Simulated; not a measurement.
# Collinear magnetic orders of Mn2N, part 2 of 2

Does Mn2N prefer parallel or opposed moments?

Plane-wave spin-polarised DFT; first run at PBEsol with U = 4 eV on Mn d; each input names its own settings.

So far, largest site moment (μB): step 2 (start 1: ferro ++) 3.20; step 3 (start 2: antiferro +−) 3.32; step 4 (start 3: antiferro q=(0,0,1/2) +−+−) 3.32; step 5 (start 4: antiferro q=(0,1/2,1/2) +−−+) 3.36; step 6 (order 5, typed as antiferro q=(0,1/2,0) +−−+) 3.41.

**7. Run 6 (antiferro q=(0,1/2,1/2) +−−+)**

An open shell under U can end in several orbital states, so this order is run again from the occupation matrices of the lowest run so far.

The input, input.yaml:

```yaml
crystal:
  lattice:
    - [2.8242717409, 0.0, 0.0]
    - [-2.8242717408, 4.8917821496, 0.0]
    - [-1.4121358704, 2.4458910748, 4.401665]
  atoms:
    - { symbol: Mn, position: [0.33333333, 0.210752835, 0.245161], spin: 4.5 }
    - { symbol: Mn, position: [0.33333333, 0.710752835, 0.245161], spin: -4.5 }
    - { symbol: Mn, position: [0.66666667, 0.789247165, 0.754839], spin: -4.5 }
    - { symbol: Mn, position: [0.66666667, 0.289247165, 0.754839], spin: 4.5 }
    - { symbol: "N", position: [0.0, 0.75, 0.5] }
    - { symbol: "N", position: [0.0, 0.25, 0.5] }
magnetization:
  spin_polarized: true
kpoints:
  mp_grid: { grid: [12, 6, 12] }
hamiltonian:
  xc: pbesol
  hubbard:
    occupation_matrices:
      a0_more:
        matrix:
          - [0.9774, 0.0, 0.003, -0.0081, 0.0]
          - [0.0, 0.9319, 0.0, 0.0, 0.0396]
          - [0.003, 0.0, 0.9262, 0.0355, 0.0]
          - [-0.0081, 0.0, 0.0355, 0.9632, 0.0]
          - [0.0, 0.0396, 0.0, 0.0, 0.9461]
      a0_less:
        matrix:
          - [0.102, 0.0, 0.0028, 0.0209, 0.0]
          - [0.0, 0.1969, 0.0, 0.0, -0.0592]
          - [0.0028, 0.0, 0.1726, -0.0761, 0.0]
          - [0.0209, 0.0, -0.0761, 0.1313, 0.0]
          - [0.0, -0.0592, 0.0, 0.0, 0.1574]
      a1_more:
        matrix:
          - [0.9774, 0.0, 0.003, -0.0081, 0.0]
          - [0.0, 0.9319, 0.0, 0.0, 0.0396]
          - [0.003, 0.0, 0.9262, 0.0355, 0.0]
          - [-0.0081, 0.0, 0.0355, 0.9632, 0.0]
          - [0.0, 0.0396, 0.0, 0.0, 0.9461]
      a1_less:
        matrix:
          - [0.102, 0.0, 0.0028, 0.0209, 0.0]
          - [0.0, 0.1969, 0.0, 0.0, -0.0592]
          - [0.0028, 0.0, 0.1726, -0.0761, 0.0]
          - [0.0209, 0.0, -0.0761, 0.1313, 0.0]
          - [0.0, -0.0592, 0.0, 0.0, 0.1574]
    sites:
      - { site: 0, l: d, u_eff: 4.0, starting_ns: [{ spin: up, occupation_matrix: a0_more }, { spin: down, occupation_matrix: a0_less }] }
      - { site: 1, l: d, u_eff: 4.0, starting_ns: [{ spin: up, occupation_matrix: a0_less }, { spin: down, occupation_matrix: a0_more }] }
      - { site: 2, l: d, u_eff: 4.0, starting_ns: [{ spin: up, occupation_matrix: a1_less }, { spin: down, occupation_matrix: a1_more }] }
      - { site: 3, l: d, u_eff: 4.0, starting_ns: [{ spin: up, occupation_matrix: a1_more }, { spin: down, occupation_matrix: a1_less }] }
    projectors: ortho-atomic
  pseudopotentials: { kind: paw, paw: { folder: soft_1 }, xc_functional: pbe }
scf:
  occupations: { method: fermi_dirac, width: 0.05 }
  lower_state_search: "off"
checkpoint:
  write: ground.run
  compress: false
  write_wavefunctions: false
  write_every: 100000
```

The run is started by

```bash
$ dft run input.yaml --threads 4 --pin off --max-ram 8192MiB --backend cpu --events-out ev --progress --plain --runs-dir out
```

Run time: 19 s. Hardware: 4 threads of Arm Neoverse V1, shared host; peak memory 1.3 GiB; 75 s of CPU time.

The run ends antiferromagnetic, with moments up to 3.36 μB, 236 meV an atom below the first run in free energy.

It ends on the same state as the earlier run of this order.

**8. Order 7, typed as antiferro +−**

An open shell under U can end in several orbital states, so this order is run again from the occupation matrices of the lowest run so far.

The input, input.yaml:

```yaml
crystal:
  lattice:
    - [2.8242717409, 0.0, 0.0]
    - [-1.4121358704, 2.4458910748, 0.0]
    - [0.0, 0.0, 4.401665]
  atoms:
    - { symbol: Mn, position: [0.33333333, 0.66666667, 0.245161], spin: 4.5 }
    - { symbol: Mn, position: [0.66666667, 0.33333333, 0.754839], spin: -4.5 }
    - { symbol: "N", position: [0.0, 0.0, 0.5] }
magnetization:
  spin_polarized: true
kpoints:
  mp_grid: { grid: [12, 12, 6] }
hamiltonian:
  xc: pbesol
  hubbard:
    occupation_matrices:
      a0_more:
        matrix:
          - [0.9774, 0.0, 0.003, -0.0081, 0.0]
          - [0.0, 0.9319, 0.0, 0.0, 0.0396]
          - [0.003, 0.0, 0.9262, 0.0355, 0.0]
          - [-0.0081, 0.0, 0.0355, 0.9632, 0.0]
          - [0.0, 0.0396, 0.0, 0.0, 0.9461]
      a0_less:
        matrix:
          - [0.102, 0.0, 0.0028, 0.0209, 0.0]
          - [0.0, 0.1969, 0.0, 0.0, -0.0592]
          - [0.0028, 0.0, 0.1726, -0.0761, 0.0]
          - [0.0209, 0.0, -0.0761, 0.1313, 0.0]
          - [0.0, -0.0592, 0.0, 0.0, 0.1574]
      a1_more:
        matrix:
          - [0.9774, 0.0, 0.003, -0.0081, 0.0]
          - [0.0, 0.9319, 0.0, 0.0, 0.0396]
          - [0.003, 0.0, 0.9262, 0.0355, 0.0]
          - [-0.0081, 0.0, 0.0355, 0.9632, 0.0]
          - [0.0, 0.0396, 0.0, 0.0, 0.9461]
      a1_less:
        matrix:
          - [0.102, 0.0, 0.0028, 0.0209, 0.0]
          - [0.0, 0.1969, 0.0, 0.0, -0.0592]
          - [0.0028, 0.0, 0.1726, -0.0761, 0.0]
          - [0.0209, 0.0, -0.0761, 0.1313, 0.0]
          - [0.0, -0.0592, 0.0, 0.0, 0.1574]
    sites:
      - { site: 0, l: d, u_eff: 4.0, starting_ns: [{ spin: up, occupation_matrix: a0_more }, { spin: down, occupation_matrix: a0_less }] }
      - { site: 1, l: d, u_eff: 4.0, starting_ns: [{ spin: up, occupation_matrix: a1_less }, { spin: down, occupation_matrix: a1_more }] }
    projectors: ortho-atomic
  pseudopotentials: { kind: paw, paw: { folder: soft_1 }, xc_functional: pbe }
scf:
  occupations: { method: fermi_dirac, width: 0.05 }
  lower_state_search: "off"
checkpoint:
  write: ground.run
  compress: false
  write_wavefunctions: false
  write_every: 100000
```

Elapsed: 20 s, on 4 threads; peak memory 0.67 GiB; 75 s of CPU time.

The run ends antiferromagnetic, with moments up to 3.32 μB, 138 meV an atom below the first run in free energy.

It ends on the same state as the earlier run of this order.

**9. Order 8, typed as antiferro q=(0,0,1/2) +−+−**

An open shell under U can end in several orbital states, so this order is run again from the occupation matrices of the lowest run so far.

input.yaml, as its differences from that of step 8:

```diff
@@ -4,7 +4,10 @@
     - [-1.4121358704, 2.4458910748, 0.0]
-    - [0.0, 0.0, 4.401665]
+    - [0.0, 0.0, 8.80333]
   atoms:
-    - { symbol: Mn, position: [0.33333333, 0.66666667, 0.245161], spin: 4.5 }
-    - { symbol: Mn, position: [0.66666667, 0.33333333, 0.754839], spin: -4.5 }
-    - { symbol: "N", position: [0.0, 0.0, 0.5] }
+    - { symbol: Mn, position: [0.33333333, 0.66666667, 0.1225805], spin: 4.5 }
+    - { symbol: Mn, position: [0.33333333, 0.66666667, 0.6225805], spin: -4.5 }
+    - { symbol: Mn, position: [0.66666667, 0.33333333, 0.3774195], spin: 4.5 }
+    - { symbol: Mn, position: [0.66666667, 0.33333333, 0.8774195], spin: -4.5 }
+    - { symbol: "N", position: [0.0, 0.0, 0.25] }
+    - { symbol: "N", position: [0.0, 0.0, 0.75] }
 magnetization:
@@ -12,3 +15,3 @@
 kpoints:
-  mp_grid: { grid: [12, 12, 6] }
+  mp_grid: { grid: [12, 12, 3] }
 hamiltonian:
@@ -47,3 +50,5 @@
       - { site: 0, l: d, u_eff: 4.0, starting_ns: [{ spin: up, occupation_matrix: a0_more }, { spin: down, occupation_matrix: a0_less }] }
-      - { site: 1, l: d, u_eff: 4.0, starting_ns: [{ spin: up, occupation_matrix: a1_less }, { spin: down, occupation_matrix: a1_more }] }
+      - { site: 1, l: d, u_eff: 4.0, starting_ns: [{ spin: up, occupation_matrix: a0_less }, { spin: down, occupation_matrix: a0_more }] }
+      - { site: 2, l: d, u_eff: 4.0, starting_ns: [{ spin: up, occupation_matrix: a1_more }, { spin: down, occupation_matrix: a1_less }] }
+      - { site: 3, l: d, u_eff: 4.0, starting_ns: [{ spin: up, occupation_matrix: a1_less }, { spin: down, occupation_matrix: a1_more }] }
     projectors: ortho-atomic
```

Run time: 10 s. Hardware: 4 threads; peak memory 0.81 GiB; 40 s of CPU time.

The run ends antiferromagnetic, with moments up to 3.32 μB, 8.28 meV an atom below the first run in free energy.

It ends on the same state as the earlier run of this order.

**10. Run 9 (ferro ++)**

The same order again, its shells started from the orbital state of the lowest run.

input.yaml, as its differences from that of step 9:

```diff
@@ -4,10 +4,7 @@
     - [-1.4121358704, 2.4458910748, 0.0]
-    - [0.0, 0.0, 8.80333]
+    - [0.0, 0.0, 4.401665]
   atoms:
-    - { symbol: Mn, position: [0.33333333, 0.66666667, 0.1225805], spin: 4.5 }
-    - { symbol: Mn, position: [0.33333333, 0.66666667, 0.6225805], spin: -4.5 }
-    - { symbol: Mn, position: [0.66666667, 0.33333333, 0.3774195], spin: 4.5 }
-    - { symbol: Mn, position: [0.66666667, 0.33333333, 0.8774195], spin: -4.5 }
-    - { symbol: "N", position: [0.0, 0.0, 0.25] }
-    - { symbol: "N", position: [0.0, 0.0, 0.75] }
+    - { symbol: Mn, position: [0.33333333, 0.66666667, 0.245161], spin: 4.5 }
+    - { symbol: Mn, position: [0.66666667, 0.33333333, 0.754839], spin: 4.5 }
+    - { symbol: "N", position: [0.0, 0.0, 0.5] }
 magnetization:
@@ -15,3 +12,3 @@
 kpoints:
-  mp_grid: { grid: [12, 12, 3] }
+  mp_grid: { grid: [12, 12, 6] }
 hamiltonian:
@@ -50,5 +47,3 @@
       - { site: 0, l: d, u_eff: 4.0, starting_ns: [{ spin: up, occupation_matrix: a0_more }, { spin: down, occupation_matrix: a0_less }] }
-      - { site: 1, l: d, u_eff: 4.0, starting_ns: [{ spin: up, occupation_matrix: a0_less }, { spin: down, occupation_matrix: a0_more }] }
-      - { site: 2, l: d, u_eff: 4.0, starting_ns: [{ spin: up, occupation_matrix: a1_more }, { spin: down, occupation_matrix: a1_less }] }
-      - { site: 3, l: d, u_eff: 4.0, starting_ns: [{ spin: up, occupation_matrix: a1_less }, { spin: down, occupation_matrix: a1_more }] }
+      - { site: 1, l: d, u_eff: 4.0, starting_ns: [{ spin: up, occupation_matrix: a1_more }, { spin: down, occupation_matrix: a1_less }] }
     projectors: ortho-atomic
```

The job ended after 11 s (4 threads; peak memory 0.58 GiB; 39 s of CPU time).

The run ends ferromagnetic, with moments up to 3.20 μB.

It ends on the same state as the earlier run of this order.

**11. Ranking**

Lowest of the starts tried; no proof of the ground state. Ranking, by row:

| typed order | final state | order kept | energy over the lowest (meV an atom) | energy (meV a magnetic atom) | largest moment (μB) | net moment (μB a cell) | atoms |
| --- | --- | --- | --- | --- | --- | --- | --- |
| antiferro q=(0,1/2,0) +--+ | antiferromagnetic | yes | 0 | 0 | 3.409 | 0 | 6 |
| antiferro q=(0,1/2,1/2) +--+ | antiferromagnetic | yes | 88.52 | 132.8 | 3.362 | 0 | 6 |
| antiferro +- | antiferromagnetic | yes | 186.1 | 279.1 | 3.324 | 0 | 3 |
| antiferro q=(0,0,1/2) +-+- | antiferromagnetic | yes | 316.2 | 474.3 | 3.321 | 0 | 6 |
| ferro ++ | ferromagnetic | yes | 324.5 | 486.7 | 3.199 | 7.085 | 3 |

**12. Against a Heisenberg model**

Couplings from a run on the lowest state (constrained moments), the nearest shells, then any above a tenth of the largest J:

| pair | distance (Å) | mean J (meV) | range within the shell (meV) |
| --- | --- | --- | --- |
| Mn–Mn | 2.70 | -20.5 | 18 |
| Mn–Mn | 2.77 | -40.0 | 28 |
| Mn–Mn | 2.82 | -40.2 | 22 |
| Mn–Mn | 3.91 | 7.18 | 1.1 |
| Mn–Mn | 3.96 | 4.00 | 3.7 |
| Mn–Mn | 4.40 | -0.700 | 0 |
| Mn–Mn | 4.82 | 2.94 | 5.8 |
| Mn–Mn | 4.86 | 2.34 | 5.6 |
| Mn–Mn | 6.29 | 4.54 | 7.3 |

With E = −Σ J e·e over ordered pairs, summed pair by pair out to 6.90 Å, the orders cost (meV a magnetic atom):

| typed order | self-consistent | from the couplings |
| --- | --- | --- |
| antiferro q=(0,1/2,0) +--+ | 0.0 | 0.0 |
| antiferro q=(0,1/2,1/2) +--+ | 132.8 | -12.0 |
| antiferro +- | 279.1 | 199.6 |
| antiferro q=(0,0,1/2) +-+- | 474.3 | 357.2 |
| ferro ++ | 486.7 | 367.2 |

**13. What came out**

| Quantity | Value |
| --- | --- |
| lowest state found | antiferromagnetic (typed antiferro q=(0,1/2,0) +−−+) |
| largest site moment in that state | 3.41 μB |
| net moment a cell in that state | 0 μB |
| next state | antiferromagnetic, 133 meV a magnetic atom higher |

**Reading.** Of the runs that finished, the antiferromagnetic state from the start «antiferro q=(0,1/2,0) +−−+» lies lowest, with moments up to 3.41 μB, 133 meV a magnetic atom below the next, another antiferromagnetic state. A coupling run on the lowest state with moments reads a negative rotation (-646 meV a cell at q = (0.33, 0.17, 0.00) of its cell, a point of a coarse mesh), so another order, collinear or not, may lie lower; for orders in the ranking the self-consistent energies outweigh this reading. The couplings rank the orders otherwise than the self-consistent runs; why was not tested.

Caveats: The k meshes of the cells are not all equivalent, which blurs small differences. Only free energies at a smearing of 0.05 eV are compared; with states at the Fermi level the differences shift at zero width. Only 5 distinct collinear end states were compared; further patterns, canted and longer-period orders are not in the ranking. The cell is a computed entry of a database, at its computed volume; whether it is the phase that this substance takes at low temperature was not checked, so the results belong to this structure alone. The program's own search for lower states was off in the run that this rests on.

[Logs and program files are shortened in this print: banners, set-up blocks, solver, clock and traceback lines can be left out without a mark of their own.]

[Logs are printed without paths, hosts, clocks, repeated set-up lines and the standing remarks that a program may print on its own settings, such as how far it seeks lower states.]

[Hosts, paths, dates, database ids (printed as entryN), source tags and the programs' standing remarks are cut or masked in the printed files.]

[Where a cell is said to come from a database of computed structures, the database is the Materials Project.]
